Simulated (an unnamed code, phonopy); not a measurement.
# Al (Aluminum, Fm-3m): thermal expansion from first principles, part 2 of 4

Aim: the lattice, expansion, heat capacity and bulk modulus of Aluminum as it warms.

Experimental results on record:
- volume expansion coefficient 69 1e-6/K and heat capacity C_P per formula unit 24.2 J/mol/K near room temperature (given in “High-Throughput Prediction of Finite-Temperature Properties using the Quasi-Harmonic Approximation”, 2016, arXiv:1603.06924)

unnamed code; DFT PBEsol, scalar-relativistic, plane waves, PAW.

So far. Step 2 (Probe on a coarse mesh): The start is under -1.9 GPa at this level and looks like a metal on this mesh. Step 4 (Relaxing to small residual forces and stress): The residual pressure is 0.0077 GPa, small enough for phonons.

### 5. Phonons on strained cells, cutoff 487.2 eV, k-mesh 20×20×20

Thermal expansion follows from how the free energy of the vibrations (and of the electrons in a metal) changes with strain, so the program makes strained cells, their phonons and a fit in one run.

input.yaml

```yaml
crystal:
  lattice:
    - [0.0, 2.0068996117, 2.0068996117]
    - [2.0068996117, 0.0, 2.0068996117]
    - [2.0068996117, 2.0068996117, 0.0]
  atoms:
    - { symbol: Al, position: [0.0, 0.0, 0.0] }
kpoints:
  mp_grid: { grid: [20, 20, 20] }
hamiltonian:
  xc: pbesol
scf:
  occupations: { method: methfessel_paxton, width: 0.2 }
output:
  eigenvalues: true
phonons:
  method: dfpt
  qmesh: [2, 2, 2]
  temperatures: { t_max: 850.0, t_step: 50 }
  thermal_expansion: {}
```

Command:

```bash
dft run input.yaml --threads 4 --pin off --max-ram 16384MiB --backend cpu --events-out ev --progress --plain --runs-dir out
```

Numbers of over 12 decimals in the logs are rounded to 6 here.

Output:

```text
[...]
Crystal: 1 atoms, lattice volume = 16.166 Å³
Basis set: ecut = 487.2 eV, 411 PW (Γ), exchange–correlation on 48×48×48 points (8 copies of the dense FFT grid, shifted against one another)
Bands: 6, of which v1, the nominal top of the filled ones, is band 2 counted from 1 (1 counted from 0)
Symmetry: 48 space group operations
[...]
k-points: 256 of 8000
[...]
SCF iter   1: F=—  HF=-524.548134 eV  |F-HF|=—  |Δ(HF+E_count)|=         —  Δρ=8.08e-4  dr2=5.79e-5  ethr=1.77e-3  ⟨swp⟩=4.6  Hψ=12669  notcnv=0
[...]
SCF iter   6: F=-524.548147 eV  HF=-524.548147 eV  |F-HF|=1.14e-12  |Δ(HF+E_count)|=  1.36e-12  S|Δr|=    0.00e0  Δρ=1.55e-7  dr2=3.53e-12  ethr=1.00e-12  ⟨swp⟩=5.2  Hψ=4981  notcnv=0
SCF 1 converged in 6 iterations: F = -524.548147 eV  dr2 = 3.53e-12
[...]
relax step   1: F+E_penalty+E_count = -524.54814707 eV  Δ(F+E_penalty+E_count) = +0.000e0 eV  max|allowed force component| = 0.000e0 eV/Å  Δτ_max = 0.0000 Å  (6 SCF iters, accepted)
SCF converged after 6 iterations
[...]
Free energy (F): -524.548147 eV
[...]
Internal energy: -524.547808 eV  (E = F + TS)
E sigma→0 (E₀):  -524.548062 eV
Entropy (-TS):   -0.000339 eV (-0.339 meV/atom)
Fermi energy:    8.144370 eV
[...]
--- Stress (GPa, compression-positive) ---
       -0.000879       0.000000       0.000000
       -0.000000      -0.000879      -0.000000
        0.000000      -0.000000      -0.000879
  P = ⅓ Tr σ = -0.0009 GPa (-0.009 kbar)
--- Band table (eV; the first three rows and the last of 256) ---
[...]
── thermal expansion: 3 new cells, 3 in all ──
thermal expansion: relaxation of cell 2
thermal expansion: relaxation of cell 3
── thermal expansion: 2 new cells, 5 in all ──
thermal expansion: relaxation of cell 4
thermal expansion: lower-state search of cell 4
thermal expansion: electrons of cell 4
thermal expansion: phonons of cell 4
WARN: thermal expansion, phonons of cell 4: eigensolver did not converge (k=45): 1 band(s) unlocked after 20 sweeps at ethr=1.00e-12 eV (lowest unlocked band 5, counted from 0; max residual 3.49e-5 eV among the unlocked bands, 3.49e-5 eV over every band)
thermal expansion: relaxation of cell 5
thermal expansion: electrons of cell 1
thermal expansion: electrons of cell 2
thermal expansion: electrons of cell 3
thermal expansion: electrons of cell 5
thermal expansion: phonons of cell 5
[...]
── thermal expansion: 7 new cells, 12 in all ──
thermal expansion: relaxation of cell 6
thermal expansion: relaxation of cell 7
thermal expansion: relaxation of cell 8
thermal expansion: relaxation of cell 9
thermal expansion: relaxation of cell 10
thermal expansion: relaxation of cell 11
thermal expansion: relaxation of cell 12
thermal expansion: electrons of cell 6
thermal expansion: electrons of cell 7
thermal expansion: electrons of cell 8
thermal expansion: electrons of cell 9
thermal expansion: electrons of cell 10
thermal expansion: electrons of cell 11
thermal expansion: electrons of cell 12
thermal expansion: phonons of cell 6
[...]
thermal expansion: phonons of cell 7
[...]
thermal expansion: phonons of cell 8
[...]
thermal expansion: phonons of cell 9
[...]
WARN: thermal expansion: eigensolver_not_converged in the phonons of 6 cells: 4, 5, 6, 7, 8, 9
--- Relaxed structure (1 steps of the walk, 1 accepted, 0 SCFs on fresh bases) ---
  F+E_penalty+E_count = -524.54814707 eV   max|allowed force component| = 0.000e0 eV/Å
  atoms:
    - { symbol: Al, position: [0.0, 0.0, 0.0] }
--- Thermal expansion: 12 cells in 3 rounds, 0 GPa ---
  no lower state was reached at cell 4; its state was not examined: fill_not_monotonic
  without vibrations: a 2.83820, b 2.83820, c 2.83820 Å, V 16.1665 Å³, B 81.06 GPa
  at 0 K: a 2.84752, b 2.84752, c 2.84752 Å, V 16.3263 Å³, B 78.86 GPa
  zero-point expansion: a +0.328, b +0.328, c +0.328, V +0.989 %
      T/K        a/Å        b/Å        c/Å       V/Å³ | expansion of a, b, c, V (1e-6/K)   | that of V in the mean from 25 °C | C_P, C_V (J/mol K of the cell) | B_T, B_S (GPa)
     0.00    2.84752    2.84752    2.84752    16.3263 |    0.00    0.00    0.00    0.00 |   43.02 |     0.000     0.000 |    78.86    78.86
   100.00    2.84887    2.84887    2.84887    16.3495 |   12.43   12.43   12.43   37.28 |   57.65 |    13.196    13.089 |    77.91    78.54
   200.00    2.85372    2.85372    2.85372    16.4331 |   20.09   20.09   20.09   60.28 |   64.88 |    21.466    20.923 |    75.48    77.43
   298.15    2.85981    2.85981    2.85981    16.5384 |   22.98   22.98   22.98   68.95 |       - |    24.254    23.226 |    72.85    76.08
   350.00    2.86329    2.86329    2.86329    16.5990 |   24.00   24.00   24.00   72.01 |   70.66 |    25.115    23.819 |    71.43    75.31
   450.00    2.87042    2.87042    2.87042    16.7232 |   25.66   25.66   25.66   76.97 |   73.59 |    26.344    24.502 |    68.62    73.78
   550.00    2.87801    2.87801    2.87801    16.8563 |   27.19   27.19   27.19   81.57 |   76.32 |    27.345    24.903 |    65.74    72.18
   650.00    2.88607    2.88607    2.88607    16.9984 |   28.77   28.77   28.77   86.32 |   79.04 |    28.289    25.177 |    62.77    70.52
   750.00    2.89464    2.89464    2.89464    17.1501 |   30.51   30.51   30.51   91.52 |   81.85 |    29.261    25.388 |    59.69    68.80
   850.00    2.90376    2.90376    2.90376    17.3128 |   32.47   32.47   32.47   97.41 |   84.84 |    30.314    25.564 |    56.49    66.99
  the static fit leaves 0.001 meV an atom of the energies and, of the stresses, 0.001 GPa of each cell's largest along a strain (root mean squares over the cells), whose Pulay part it has at -0.001 GPa
  vibrations' free energy: its fit leaves 0.0000 meV an atom at the most
  the electrons' free energy at temperature is in it; its fit leaves 0.0013 meV an atom at the most
  free energies summed between the sampled wave vectors
  estimated error of the fitted expansion in any direction: up to 0.040e-6/K, at 650 K (an estimate, not a bound: it was exceeded on models of known expansion)
  by sums over the sampled wave vectors an expansion of the volume parts by up to 13.00e-6/K
  by a static energy of one degree less an expansion of the volume parts by up to 0.43e-6/K
  eigensolver_not_converged in the phonons of 6 cells: 4, 5, 6, 7, 8, 9
```

Wall time 92 s (4 threads of Intel Xeon Platinum 8375C at 2.90GHz (Ice Lake), shared host); peak memory 0.92 GiB.

Numbers from this step:

```
pressure                                         : -8.79e-4 GPa
volume expansion coefficient at 298 K            : 68.95 1e-6/K
C_P at 298 K                                     : 24.25 J/mol-atom/K
entropy at 298 K                                 : 28.64 J/mol-atom/K
isothermal bulk modulus at 298 K                 : 72.85 GPa
Grüneisen parameter at 298 K                     : 2.154
volume at 298 K                                  : 16.54 Å³/atom
principal linear expansion coefficients at 298 K : 22.98, 22.98, 22.98 1e-6/K
```

Strained cells of the study; zero-point energy where phonons were solved; the pressures are stresses at a fixed cutoff and can carry an offset from the finite basis. Expansion cells, by row:

| cell | \|a\| (Å) | \|b\| (Å) | \|c\| (Å) | V (Å³/atom) | E - E_lowest (meV/atom) | pressure, compression positive (GPa) | gap (eV) | zero-point energy (meV/atom) |
| --- | --- | --- | --- | --- | --- | --- | --- | --- |
| 1 | 2.838 | 2.838 | 2.838 | 16.17 | 0 | -0.002 | - | - |
| 2 | 2.861 | 2.861 | 2.861 | 16.56 | 2.288 | -1.832 | - | - |
| 3 | 2.816 | 2.816 | 2.816 | 15.78 | 2.386 | 2.049 | - | - |
| 4 | 2.838 | 2.838 | 2.838 | 16.17 | 0 | -0.022 | - | 39 |
| 5 | 2.853 | 2.853 | 2.853 | 16.41 | 0.934 | -1.191 | - | 37.81 |
| 6 | 2.872 | 2.872 | 2.872 | 16.75 | 5.041 | -2.659 | - | 36.21 |
| 7 | 2.889 | 2.889 | 2.889 | 17.05 | 11.11 | -3.818 | - | 34.85 |
| 8 | 2.906 | 2.906 | 2.906 | 17.36 | 19.4 | -4.879 | - | 33.51 |
| 9 | 2.923 | 2.923 | 2.923 | 17.67 | 29.8 | -5.851 | - | 32.19 |
| 10 | 2.81 | 2.81 | 2.81 | 15.69 | 3.698 | 2.579 | - | - |
| 11 | 2.824 | 2.824 | 2.824 | 15.93 | 0.896 | 1.233 | - | - |
| 12 | 2.947 | 2.947 | 2.947 | 18.1 | 47.02 | -7.029 | - | - |

Quasi-harmonic; a, b, c are the run's own cell vectors. Expansion, by row:

| T (K) | a (Å) | b (Å) | c (Å) | alpha (deg) | beta (deg) | gamma (deg) | cell volume (Å³/cell) | alpha_a (1e-6/K) | alpha_b (1e-6/K) | alpha_c (1e-6/K) | alpha_V (1e-6/K) | C_P (J/mol-atom/K) | C_V (J/mol-atom/K) | S (J/mol-atom/K) | B_T (GPa) | B_S (GPa) | Grueneisen | extrapolation | fit error (1e-6/K) |
| --- | --- | --- | --- | --- | --- | --- | --- | --- | --- | --- | --- | --- | --- | --- | --- | --- | --- | --- | --- |
| 0 | 2.848 | 2.848 | 2.848 | 60 | 60 | 60 | 16.33 | 0 | 0 | 0 | 0 | 0 | 0 | 0 | 78.86 | 78.86 | - | 0 | 0 |
| 50 | 2.848 | 2.848 | 2.848 | 60 | 60 | 60 | 16.33 | 3.93 | 3.93 | 3.93 | 11.8 | 4.058 | 4.052 | 1.438 | 78.72 | 78.82 | 2.253 | 0 | 0 |
| 100 | 2.849 | 2.849 | 2.849 | 60 | 60 | 60 | 16.35 | 12.43 | 12.43 | 12.43 | 37.28 | 13.2 | 13.09 | 7.207 | 77.91 | 78.54 | 2.185 | 0 | 0 |
| 150 | 2.851 | 2.851 | 2.851 | 60 | 60 | 60 | 16.39 | 17.37 | 17.37 | 17.37 | 52.11 | 18.59 | 18.28 | 13.69 | 76.75 | 78.04 | 2.159 | 0 | 0.01 |
| 200 | 2.854 | 2.854 | 2.854 | 60 | 60 | 60 | 16.43 | 20.09 | 20.09 | 20.09 | 60.28 | 21.47 | 20.92 | 19.48 | 75.48 | 77.43 | 2.152 | 0 | 0.01 |
| 250 | 2.857 | 2.857 | 2.857 | 60 | 60 | 60 | 16.48 | 21.8 | 21.8 | 21.8 | 65.4 | 23.16 | 22.38 | 24.46 | 74.15 | 76.76 | 2.151 | 0 | 0.02 |
| 298.1 | 2.86 | 2.86 | 2.86 | 60 | 60 | 60 | 16.54 | 22.98 | 22.98 | 22.98 | 68.95 | 24.25 | 23.23 | 28.64 | 72.85 | 76.08 | 2.154 | 0 | 0.02 |
| 300 | 2.86 | 2.86 | 2.86 | 60 | 60 | 60 | 16.54 | 23.02 | 23.02 | 23.02 | 69.07 | 24.29 | 23.25 | 28.79 | 72.8 | 76.05 | 2.154 | 0 | 0.02 |
| 350 | 2.863 | 2.863 | 2.863 | 60 | 60 | 60 | 16.6 | 24 | 24 | 24 | 72.01 | 25.11 | 23.82 | 32.6 | 71.43 | 75.31 | 2.159 | 0 | 0.02 |
| 400 | 2.867 | 2.867 | 2.867 | 60 | 60 | 60 | 16.66 | 24.86 | 24.86 | 24.86 | 74.58 | 25.78 | 24.21 | 36 | 70.03 | 74.55 | 2.164 | 0 | 0.03 |
| 450 | 2.87 | 2.87 | 2.87 | 60 | 60 | 60 | 16.72 | 25.66 | 25.66 | 25.66 | 76.97 | 26.34 | 24.5 | 39.07 | 68.62 | 73.78 | 2.171 | 0 | 0.03 |
| 500 | 2.874 | 2.874 | 2.874 | 60 | 60 | 60 | 16.79 | 26.42 | 26.42 | 26.42 | 79.27 | 26.86 | 24.73 | 41.87 | 67.19 | 72.99 | 2.178 | 0 | 0.03 |
| 550 | 2.878 | 2.878 | 2.878 | 60 | 60 | 60 | 16.86 | 27.19 | 27.19 | 27.19 | 81.57 | 27.34 | 24.9 | 44.45 | 65.74 | 72.18 | 2.186 | 0 | 0.04 |
| 600 | 2.882 | 2.882 | 2.882 | 60 | 60 | 60 | 16.93 | 27.97 | 27.97 | 27.97 | 83.91 | 27.82 | 25.05 | 46.85 | 64.26 | 71.36 | 2.194 | 0 | 0.04 |
| 650 | 2.886 | 2.886 | 2.886 | 60 | 60 | 60 | 17 | 28.77 | 28.77 | 28.77 | 86.32 | 28.29 | 25.18 | 49.1 | 62.77 | 70.52 | 2.203 | 0 | 0.04 |
| 700 | 2.89 | 2.89 | 2.89 | 60 | 60 | 60 | 17.07 | 29.62 | 29.62 | 29.62 | 88.85 | 28.77 | 25.29 | 51.21 | 61.24 | 69.67 | 2.212 | 0 | 0.04 |
| 750 | 2.895 | 2.895 | 2.895 | 60 | 60 | 60 | 17.15 | 30.51 | 30.51 | 30.51 | 91.52 | 29.26 | 25.39 | 53.21 | 59.69 | 68.8 | 2.222 | 0 | 0.04 |
| 800 | 2.899 | 2.899 | 2.899 | 60 | 60 | 60 | 17.23 | 31.45 | 31.45 | 31.45 | 94.36 | 29.77 | 25.48 | 55.12 | 58.11 | 67.9 | 2.233 | 0 | 0.03 |
| 850 | 2.904 | 2.904 | 2.904 | 60 | 60 | 60 | 17.31 | 32.47 | 32.47 | 32.47 | 97.41 | 30.31 | 25.56 | 56.94 | 56.49 | 66.99 | 2.244 | 0 | 0.03 |

Expansion coefficient against temperature; values in 1e-6/K:

| temperature (K) | volume | principal 1 |
| --- | --- | --- |
| 0 | 0 | 0 |
| 50 | 11.8 | 3.93 |
| 100 | 37.3 | 12.4 |
| 150 | 52.1 | 17.4 |
| 200 | 60.3 | 20.1 |
| 250 | 65.4 | 21.8 |
| 298 | 69.0 | 23.0 |
| 300 | 69.1 | 23.0 |
| 350 | 72.0 | 24 |
| 400 | 74.6 | 24.9 |
| 450 | 77.0 | 25.7 |
| 500 | 79.3 | 26.4 |
| 550 | 81.6 | 27.2 |
| 600 | 83.9 | 28.0 |
| 650 | 86.3 | 28.8 |
| 700 | 88.8 | 29.6 |
| 750 | 91.5 | 30.5 |
| 800 | 94.4 | 31.4 |
| 850 | 97.4 | 32.5 |

At 298 K the volume expansion is 68.9 × 10⁻⁶/K and B_T is 72.8 GPa. The q-mesh is coarse, so this is a first estimate. The program raised the cutoff to 487.2 eV by itself: with no cutoff typed, the study takes about 1.16 times the default for its relaxations and scales it with the volume for the phonons.

### 6. Quasi-harmonic fit by phonopy

This step: DFT PBEsol, scalar-relativistic, plane waves, PAW (phonopy 4.10.0).

This step gave:

| Item | Value |
| --- | --- |
| volume expansion coefficient at 300 K | 68.95 1e-6/K |
| isothermal bulk modulus at 300 K | 72.78 GPa |
| C_P at 300 K | 24.35 J/mol-atom/K |
| Grüneisen parameter at 300 K | 2.177 |

Energy (each curve on its own zero) against volume; values in meV/atom:

| volume (Å³/atom) | static | F at 0 K | F at 300 K | F at 850 K |
| --- | --- | --- | --- | --- |
| 16.170 | 0 | 3.41 | 8.04 | 21.4 |
| 16.414 | 0.93 | 3.15 | 6.29 | 15.3 |
| 16.753 | 5.04 | 5.65 | 6.68 | 9.47 |
| 17.053 | 11.1 | 10.4 | 9.46 | 6.76 |
| 17.357 | 19.4 | 17.3 | 14.4 | 6.07 |
| 17.668 | 29.8 | 26.4 | 21.4 | 7.27 |

Phonopy-qha, vinet fit of F(V) at each temperature. Qha vinet, by row:

| T (K) | fitted volume (Å³/atom) | alpha_V (1e-6/K) | B_T (GPa) | C_P (J/mol-atom/K) | Grueneisen |
| --- | --- | --- | --- | --- | --- |
| 100 | 16.35 | 35.44 | 77.79 | 12.74 | 2.089 |
| 150 | 16.39 | 51.08 | 76.66 | 18.5 | 2.131 |
| 200 | 16.43 | 59.82 | 75.41 | 21.5 | 2.153 |
| 250 | 16.49 | 65.18 | 74.11 | 23.23 | 2.166 |
| 300 | 16.54 | 68.95 | 72.78 | 24.35 | 2.177 |
| 350 | 16.6 | 71.94 | 71.41 | 25.17 | 2.187 |
| 400 | 16.66 | 74.53 | 70.03 | 25.82 | 2.198 |
| 450 | 16.72 | 76.93 | 68.62 | 26.38 | 2.209 |
| 500 | 16.79 | 79.25 | 67.19 | 26.89 | 2.221 |
| 550 | 16.86 | 81.57 | 65.74 | 27.37 | 2.233 |
| 600 | 16.93 | 83.92 | 64.26 | 27.84 | 2.246 |
| 650 | 17 | 86.35 | 62.76 | 28.31 | 2.26 |
| 700 | 17.07 | 88.89 | 61.24 | 28.79 | 2.275 |
| 750 | 17.15 | 91.56 | 59.69 | 29.28 | 2.29 |
| 800 | 17.23 | 94.39 | 58.12 | 29.79 | 2.305 |

Table of volume expansion coefficient by temperature; values in 1e-6/K:

| temperature (K) | phonopy-qha, Vinet | unnamed code's own study |
| --- | --- | --- |
| 100 | 35.4 | 37.3 |
| 150 | 51.1 | 52.1 |
| 200 | 59.8 | 60.3 |
| 250 | 65.2 | 65.4 |
| 300 | 69.0 | 69.1 |
| 350 | 71.9 | 72.0 |
| 400 | 74.5 | 74.6 |
| 450 | 76.9 | 77.0 |
| 500 | 79.2 | 79.3 |
| 550 | 81.6 | 81.6 |
| 600 | 83.9 | 83.9 |
| 650 | 86.3 | 86.3 |
| 700 | 88.9 | 88.8 |
| 750 | 91.6 | 91.5 |
| 800 | 94.4 | 94.4 |

The fit gives a volume expansion of 69.0 × 10⁻⁶/K at 300 K, against 68.9 at 298 K from the study itself, whose static fit uses more cells.

[end of part 2 of 4]

[Logs are printed without paths, hosts, clocks, repeated set-up lines and the standing remarks that a program may print on its own settings, such as how far it seeks lower states.]

[Hosts, paths, dates, database ids (printed as entryN), source tags and the programs' standing remarks are cut or masked in the printed files.]

[A step with changed settings may run another functional than the one named; its input shows which.]
